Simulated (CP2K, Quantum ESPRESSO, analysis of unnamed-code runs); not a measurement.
**SnO2 (P4_2/mnm):Ti_Sn, a ladder of methods on one cell (CP2K)**

Question: at which Fermi levels does Ti_Sn in SnO2 (P4_2/mnm) change its charge, and how much of the answer depends on the basis and the functional? The model is a cell of 72 host atoms with 1 Sn taken out and 1 Ti put in.

Calculated with CP2K 2026.2; CP2K Gaussian and plane waves DFT, PBEsol, SR-DZVP basis, GTH potentials; charged supercells in a uniform background, point-charge correction with alignment at far sites; energies and band edges count from a defect-free reference that was run again at each level.

Experimental background.

“Effect of Cu F Co-doping on the Properties of AgSnO2 Contact” (2019, pmc:6679235) quotes from earlier work for SnO2, rutile (undoped SnO2, literature value): band gap (band gap of intrinsic SnO2, quoted experimental value) 3.6 eV [Literature value cited in passing in the theory part; measurement method, temperature and …].

### 1. Set-up

The cell holds 72 atoms: 23 Sn, 48 O and 1 Ti. Its edges and angles: a = 9.530 Å, b = 9.530 Å, c = 9.622 Å, α = 90.0°, β = 90.0°, γ = 90.0°. It derives from SnO2 (space group P4_2/mnm). Nearest the centre at fractional (0.501, 0.500, 0.672): Ti68 at 0.00 Å, O18 at 2.09 Å, O71 at 2.09 Å, O28 at 2.10 Å, O34 at 2.10 Å, O51 at 2.10 Å, O45 at 2.10 Å, Sn56 at 3.06 Å.

Known beforehand: the electronic dielectric constant, (4.78, 4.78, 4.97), and the static one, (13.78, 13.78, 10.42), from a response run on this crystal (DFPT, PBEsol, Quantum ESPRESSO) at that run's own cell.

The cell's shortest repeat is 9.5 Å.

The lattice is that of the generated start and is not relaxed at this level, so the cell is under some stress. The defect cells started from host positions that belonged to a slightly different cell and were relaxed from there (far atoms can keep part of that offset, which is not corrected); the defect-free reference was therefore run again, with its atoms relaxed in this cell from the symmetric sites after random displacements of about 0.02 Å, and all energies, band edges, site potentials and the largest displacements by state count from it. The distances above are those of the first positions.

### 2. Band edges

Levels are counted from the valence top, which comes from the defect-free supercell, zone centre alone; the energy of the host comes from the defect-free supercell at the defects' own k-points, so that the host's part of the sampling error cancels.

The reference run again (same program, basis, grids and k-point as the defect cells; input and log not shown here) gives a total energy of -23162.550 eV, 3.817 eV below the mismatched cell, a highest filled level at 4.792 eV and a lowest empty one at 5.567 eV on its own zero.

The gap at this level is 0.78 eV. The plane-wave run of the sampling test gives 0.91 eV with the same functional, on its own k-points and positions; whether basis, potentials, k-points or positions make the difference was not traced.

Test of the sampling: at the zone centre alone the host's energy lies 17 meV an atom above its value on a dense mesh of the primitive cell, both taken in plane waves, close enough for the relaxations, while formation energies at this sampling may be off by a tenth of an eV or more.

### 3. Relaxing each charge state

Each state starts from the atoms near the defect displaced at random, so that no symmetry of the ideal site is imposed. An odd electron count needs spin polarisation, and the total moment is held fixed to keep the state apart from its neighbours in spin. Charge +1 is shown in full.

The input, defect.inp:

```
&GLOBAL
  PROJECT defect
  RUN_TYPE GEO_OPT
  PRINT_LEVEL LOW
&END GLOBAL
&FORCE_EVAL
  METHOD QS
  &DFT
    BASIS_SET_FILE_NAME BASIS_MOLOPT
    POTENTIAL_FILE_NAME GTH_POTENTIALS
    UKS T
    MULTIPLICITY 2
    CHARGE 1
    &MGRID
      CUTOFF 500
      REL_CUTOFF 45
      NGRIDS 5
    &END MGRID
    &QS
      METHOD GPW
      EPS_DEFAULT 1.0E-10
      EXTRAPOLATION USE_PREV_P
    &END QS
    &SCF
      SCF_GUESS ATOMIC
      EPS_SCF 1.0E-5
      MAX_SCF 150
      ADDED_MOS 16 16
      CHOLESKY OFF
      EPS_EIGVAL 1.0E-7
      &DIAGONALIZATION ON
        ALGORITHM STANDARD
      &END DIAGONALIZATION
      &MIXING ON
        METHOD BROYDEN_MIXING
        ALPHA 0.2
        BETA 1.5
        NBUFFER 8
      &END MIXING
      &SMEAR ON
        METHOD FERMI_DIRAC
        ELECTRONIC_TEMPERATURE [K] 116.045
        FIXED_MAGNETIC_MOMENT 1
      &END SMEAR
    &END SCF
    &XC
      &XC_FUNCTIONAL
        &GGA_X_PBE_SOL
        &END GGA_X_PBE_SOL
        &GGA_C_PBE_SOL
        &END GGA_C_PBE_SOL
      &END XC_FUNCTIONAL
    &END XC
    &PRINT
      &KPOINTS ON
      &END KPOINTS
      &MULLIKEN ON
        &EACH
          QS_SCF 0
          GEO_OPT 0
          CELL_OPT 0
          MD 0
        &END EACH
        ADD_LAST NUMERIC
      &END MULLIKEN
      &MO ON
        ENERGIES T
        OCCUPATION_NUMBERS T
        &EACH
          QS_SCF 0
          GEO_OPT 0
          CELL_OPT 0
          MD 0
        &END EACH
        ADD_LAST NUMERIC
      &END MO
      &E_DENSITY_CUBE ON
        STRIDE 2 2 2
        &EACH
          QS_SCF 0
          GEO_OPT 0
          CELL_OPT 0
          MD 0
        &END EACH
        ADD_LAST NUMERIC
      &END E_DENSITY_CUBE
      &V_HARTREE_CUBE ON
        STRIDE 2 2 2
        &EACH
          QS_SCF 0
          GEO_OPT 0
          CELL_OPT 0
          MD 0
        &END EACH
        ADD_LAST NUMERIC
      &END V_HARTREE_CUBE
    &END PRINT
  &END DFT
  &SUBSYS
    &CELL
      A 9.5296360000 0.0000000000 0.0000000000
      B 0.0000000000 9.5296360000 0.0000000000
      C 0.0000000000 0.0000000000 9.6224994000
      PERIODIC XYZ
    &END CELL
    &COORD
      Sn  2.3569346667 2.3731520694 1.5538799306
      Sn  -0.0424703333 -0.0460779306 -0.0973150694
      O   0.8865816667 3.8622940694 1.5423259306
      O   3.8202516667 0.8783390694 1.5418909306
      O   1.4348086667 1.4427070694 -0.0853460694
      O   3.2468978755 3.2897269470 -0.1088242916
      Sn  2.3787807267 2.3695829831 4.8790429575
      Sn  -0.0419473333 -0.0454579306 3.1826549306
      O   0.9125912203 3.8898140354 4.7920481975
      O   3.7791552189 0.8559493639 4.8363755397
      O   1.4346306667 1.4430370694 3.1946309306
      O   3.2756446289 3.3411062208 3.1893139218
      Sn  2.4058818122 2.3723281197 8.1020489059
      Sn  -0.0414393333 -0.0454719306 6.4621509306
      O   0.8428692321 3.8761831348 8.1234702937
      O   3.8498183489 0.8390900330 8.1100097182
      O   1.4330496667 1.4435660694 6.4740329306
      O   3.2582818970 3.2608844401 6.4971266225
      Sn  2.3722696667 7.1685520694 1.5569789306
      Sn  -0.0495013333 4.7801080694 -0.0966500694
      O   0.8876456667 8.6474510694 1.5422639306
      O   3.8759056667 5.7176060694 1.5432689306
      O   1.4567406667 6.2303590694 -0.0826950694
      O   3.3033746667 8.0868140694 -0.0830710694
      Sn  2.4141634983 7.1827407212 4.8521134645
      Sn  -0.0493113333 4.7804450694 3.1827929306
      O   0.8867376667 8.6474570694 4.8214899306
      O   3.8067741920 5.6553662716 4.8612739223
      O   1.4549426667 6.2312390694 3.1956509306
      O   3.3054356667 8.0833060694 3.1985089306
      Sn  2.4008281172 7.1410577631 8.1474361464
      Sn  -0.0493473333 4.7794300694 6.4632809306
      O   0.8873726667 8.6472030694 8.1016049306
      O   3.8879313150 5.7538138719 8.1356655195
      O   1.4970587195 6.2119482068 6.4980867468
      O   3.3539992905 8.0809640555 6.4682835309
      Sn  7.1771496667 2.3628770694 1.5571649306
      Sn  4.7598206667 -0.0363959306 -0.0966010694
      O   5.6770496667 3.8162930694 1.5444499306
      O   8.6613156667 0.8836410694 1.5422669306
      O   6.2421386667 1.4415660694 -0.0817510694
      O   8.0964386667 3.3019380694 -0.0814940694
      Sn  7.1718646883 2.3821911486 4.8823473048
      Sn  4.7593486667 -0.0360569306 3.1826999306
      O   5.7191832510 3.8320274114 4.8371941995
      O   8.6613746667 0.8833460694 4.8218659306
      O   6.2426436667 1.4412860694 3.1972749306
      O   8.0971056667 3.3019660694 3.1979789306
      Sn  7.1302488781 2.3629205382 8.0994177377
      Sn  4.7593836667 -0.0361369306 6.4624379306
      O   5.6292638701 3.8343842992 8.1025847264
      O   8.6614126667 0.8835420694 8.1022559306
      O   6.2757261585 1.4367470546 6.4398426433
      O   8.0816861156 3.2729710308 6.5161650038
      Sn  7.1651766667 7.1761890694 1.5555389306
      Sn  4.8108024775 4.7601117140 -0.0637513570
      O   5.6803256667 8.6490590694 1.5429559306
      O   8.6658936667 5.7181870694 1.5428659306
      O   6.2917452298 6.2650472198 -0.0716632606
      O   8.0979846667 8.0998630694 -0.0846990694
      Sn  7.1277578345 7.2074602133 4.8279225132
      Sn  4.7502617692 4.7431312108 3.2263492079
      O   5.6695621192 8.6141123754 4.7865156145
      O   8.6363171261 5.7139439859 4.8619180169
      O   6.2782455936 6.2484975901 3.2385457458
      O   8.0980766667 8.0996840694 3.1952699306
      Sn  7.1580906633 7.1278506243 8.1107174638
      Ti  4.8032663798 4.7964505911 6.4472950266
      O   5.6640860258 8.6414792836 8.1489415075
      O   8.6812304234 5.6774534313 8.0771018551
      O   6.2911018570 6.2584751206 6.4925324089
      O   8.0986716667 8.0998410694 6.4750839306
    &END COORD
    &KIND Sn
      BASIS_SET DZVP-MOLOPT-SR-GTH-q4
      POTENTIAL GTH-PBE-q4
    &END KIND
    &KIND O
      BASIS_SET DZVP-MOLOPT-SR-GTH-q6
      POTENTIAL GTH-PBE-q6
    &END KIND
    &KIND Ti
      BASIS_SET DZVP-MOLOPT-SR-GTH-q12
      POTENTIAL GTH-PBE-q12
      MAGNETIZATION 1.0
    &END KIND
    &PRINT
      &ATOMIC_COORDINATES ON
      &END ATOMIC_COORDINATES
      &CELL ON
      &END CELL
    &END PRINT
  &END SUBSYS
  &PRINT
    &FORCES ON
    &END FORCES
  &END PRINT
&END FORCE_EVAL
&MOTION
  &GEO_OPT
    OPTIMIZER BFGS
    MAX_ITER 80
    MAX_FORCE [eV*angstrom^-1] 0.04
    RMS_FORCE [eV*angstrom^-1] 0.04
    MAX_DR 5.0E-2
    RMS_DR 3.0E-2
  &END GEO_OPT
  &PRINT
    &TRAJECTORY ON
    &END TRAJECTORY
    &CELL ON
    &END CELL
    &FORCES ON
    &END FORCES
    &RESTART OFF
    &END RESTART
    &RESTART_HISTORY OFF
    &END RESTART_HISTORY
  &END PRINT
&END MOTION
```

On the command line:

```console
$ OMP_NUM_THREADS=1 cp2k.psmp -i defect.inp -o defect.out
```

Numbers of over 12 decimals in the logs are rounded to 6 here.

Output:

```text
CP2K| version string:                                       CP2K version 2026.2
 CP2K| Input file name                                                defect.inp

[...]
GLOBAL| Basis set file name                                        BASIS_MOLOPT
 GLOBAL| Potential file name                                      GTH_POTENTIALS
[...]
GLOBAL| Project name                                                     defect
 GLOBAL| Run type                                                        GEO_OPT
[...]
GLOBAL| Total number of message passing processes                             1
 GLOBAL| Number of threads for this process                                    1
[...]
CELL| Volume [angstrom^3]:                                           873.857298
 CELL| Vector a [angstrom]:       9.530     0.000     0.000   |a| =     9.529636
 CELL| Vector b [angstrom]:       0.000     9.530     0.000   |b| =     9.529636
 CELL| Vector c [angstrom]:       0.000     0.000     9.622   |c| =     9.622499
 CELL| Angle (b,c), alpha [degree]:                                    90.000000
 CELL| Angle (a,c), beta  [degree]:                                    90.000000
 CELL| Angle (a,b), gamma [degree]:                                    90.000000
 CELL| Numerically orthorhombic:                                             YES
 CELL| Periodicity                                                           XYZ

[...]
TOTAL NUMBERS AND MAXIMUM NUMBERS

  Total number of            - Atomic kinds:                                   3
                             - Atoms:                                         72
                             - Shell sets:                                    72
                             - Shells:                                       363
                             - Primitive Cartesian functions:                361
                             - Cartesian basis functions:                   1025
                             - Spherical basis functions:                    949

  Maximum angular momentum of- Orbital basis functions:                        3
                             - Local part of the GTH pseudopotential:          2
                             - Non-local part of the GTH pseudopotential:      4

 MODULE QUICKSTEP: ATOMIC COORDINATES IN ANGSTROM

   Atom Kind Element         X             Y             Z       Z(eff)     Mass
[... as in the input ...]

 SCF PARAMETERS         Density guess:                                    ATOMIC
                        --------------------------------------------------------
                        max_scf:                                             150
                        max_scf_history:                                       0
                        max_diis:                                              4
                        --------------------------------------------------------
                        eps_scf:                                        1.00E-05
                        eps_scf_history:                                0.00E+00
                        eps_diis:                                       1.00E-01
                        eps_eigval:                                     1.00E-07
                        --------------------------------------------------------
                        level_shift [a.u.]:                             0.000000
                        added MOs                                        16   16
                        --------------------------------------------------------
                        Mixing method:                            BROYDEN_MIXING
                                                charge density mixing in g-space
                        --------------------------------------------------------
                        Smear method:                                FERMI_DIRAC
                        Electronic temperature [K]:                        116.0
                        Electronic temperature [a.u.]:                  3.67E-04
                        Accuracy threshold:                             1.00E-10
                        Fixed magnetic moment set to:                        1.0
                        --------------------------------------------------------
                        No outer SCF

 BFGS| Use rational function optimization for step estimation:                NO
 BFGS| Use model Hessian for initial guess:                                  YES
 BFGS| Restart Hessian:                                                       NO
 BFGS| Trust radius:                                                       0.472

[...]
***                     STARTING GEOMETRY OPTIMIZATION                      ***
 ***                                   BFGS                                  ***
[...]
Extrapolation method: initial_guess

 Spin 1

 Number of electrons:                                                        196
 Number of occupied orbitals:                                                196
 Number of molecular orbitals:                                               212

 Spin 2

 Number of electrons:                                                        195
 Number of occupied orbitals:                                                195
[...]
OPT| RMS gradient is converged                                              YES
 OPT| **************************************************************************

[...]
***                    GEOMETRY OPTIMIZATION COMPLETED                      ***
[...]
write_final_structure: Optimization converged, writing XYZ file gladly:
  defect-FINAL-1_6.xyz

 write_final_structure: Optimization converged, writing CIF file gladly:
  defect-FINAL-1_6.cif

 write_final_structure: Done!

                    Reevaluating energy at the minimum

 Extrapolation method: previous_p

 Spin 1

 Number of electrons:                                                        196
 Number of occupied orbitals:                                                196
 Number of molecular orbitals:                                               212

 Spin 2

 Number of electrons:                                                        195
 Number of occupied orbitals:                                                195
 Number of molecular orbitals:                                               211

 Number of orbital functions:                                                949
 Number of independent orbital functions:                                    949

 SCF WAVEFUNCTION OPTIMIZATION

  Step     Update method    Convergence         Total energy    Change
  ------------------------------------------------------------------------------
     1 Broy./Diag. 0.20E+00     0.00000939      -906.1768257628 -9.06E+02

  *** SCF run converged in     1 steps ***

  Electronic density on regular grids:       -390.9999999978        0.0000000022
  Core density on regular grids:              391.9999999513       -0.0000000487
  Total charge density on r-space grids:        0.9999999535
  Total charge density g-space grids:           0.9999999535

  Overlap energy of the core charge distribution:               1.72133e-06
  Self energy of the core charge distribution:              -2271.745256
  Core Hamiltonian energy:                                    633.033660
  Hartree energy:                                             931.868578
  Exchange-correlation energy:                               -199.333809
  Electronic entropic energy:                                  -3e-14
  Fermi energy:                                                 0.182854

  Total energy:                                              -906.176826
  Total energy (extrapolated to T->0):                       -906.176826

 MO| ALPHA EIGENVALUES AND OCCUPATION NUMBERS
 MO|
 MO|  Index      Eigenvalue [a.u.]        Eigenvalue [eV]             Occupation
 [... lower levels ...]
 MO|    187               0.144447               3.930603               1.000000
 MO|    188               0.145892               3.969925               1.000000
 MO|    189               0.147981               4.026771               1.000000
 MO|    190               0.150113               4.084776               1.000000
 MO|    191               0.150704               4.100863               1.000000
 MO|    192               0.151143               4.112820               1.000000
 MO|    193               0.152112               4.139189               1.000000
 MO|    194               0.152298               4.144251               1.000000
 MO|    195               0.154046               4.191813               1.000000
 MO|    196               0.174131               4.738347               1.000000
[...]
MO| Sum:                                                             196.000000
 MO| E(Fermi):            0.198649 a.u.          5.405513 eV
 MO| Band gap:            0.036235 a.u.          0.986013 eV

 MO| BETA EIGENVALUES AND OCCUPATION NUMBERS
 MO|
 MO|  Index      Eigenvalue [a.u.]        Eigenvalue [eV]             Occupation
 [... lower levels ...]
[...]
MO|    207               0.342172               9.310964               0.000000
 MO|    208               0.344202               9.366225               0.000000
 MO|    209               0.346477               9.428127               0.000000
 MO|    210               0.346893               9.439449               0.000000
 MO|    211               0.350452               9.536289               0.000000
 MO| Sum:                                                             195.000000
 MO| E(Fermi):            0.167060 a.u.          4.545925 eV

  Integrated spin density:                                          1.0000000000
  Integrated absolute spin density:                                 1.1973006055

 The sum of alpha and beta density is written in Cube    file format to the file:

 defect-ELECTRON_DENSITY-1_6.cube

 The spin density is written in Cube    file format to the file:

 defect-SPIN_DENSITY-1_6.cube

 !-----------------------------------------------------------------------------!
                     Mulliken Population Analysis

 #  Atom  Element  Kind  Atomic population (alpha,beta) Net charge  Spin moment
       1     Sn       1         1.142955     1.148730     1.708315    -0.005775
       2     Sn       1         1.145436     1.151701     1.702864    -0.006265
       3     O        2         3.426530     3.407396    -0.833926     0.019135
       4     O        2         3.426260     3.407568    -0.833828     0.018692
       5     O        2         3.427347     3.403597    -0.830944     0.023751
       6     O        2         3.427076     3.406815    -0.833891     0.020261
       7     Sn       1         1.141206     1.148508     1.710286    -0.007302
       8     Sn       1         1.144974     1.151267     1.703760    -0.006293
       9     O        2         3.428747     3.404949    -0.833696     0.023797
      10     O        2         3.428307     3.404665    -0.832972     0.023642
[...]
68     Ti       3         5.559134     5.580630     0.860236    -0.021495
      69     O        2         3.428656     3.405401    -0.834057     0.023255
      70     O        2         3.428134     3.404791    -0.832925     0.023344
      71     O        2         3.372214     3.326000    -0.698213     0.046214
      72     O        2         3.426330     3.401803    -0.828134     0.024527
 # Total charge and spin      196.000000   195.000000     1.000000     1.000000

 !-----------------------------------------------------------------------------!

 ENERGY| Total FORCE_EVAL ( QS ) energy [hartree]           -906.176826
```

Run time: 67 min. Hardware: 1 thread of Arm Neoverse V1, shared host; peak memory 2.9 GiB.

The trajectory file begins after the first move, so step 0 below is not the start; the moves count from the displaced start. The last entry is the final structure solved once more.

[end of part 1 of 3]

[Logs are printed without paths, hosts, clocks, repeated set-up lines and the standing remarks that a program may print on its own settings, such as how far it seeks lower states.]

[Hosts, paths, dates, database ids (printed as entryN), source tags and the programs' standing remarks are cut or masked in the printed files.]

[For some hosts the program warned that the k-mesh of the response run may be too coarse for force constants and the static dielectric constant; such warnings are not shown here.]

[Charge tables in the logs are Mulliken or Hirshfeld populations, whose sizes and signs can differ; where basis functions stand at a vacancy, SIESTA counts their charge against the missing atom's valence.]

[In relaxation paths of CP2K, step 0 can be the structure after the first move, since the trajectory file begins there, and the last row can be the final structure solved once more.]

[This study's Quantum ESPRESSO runs used version 7.5.]
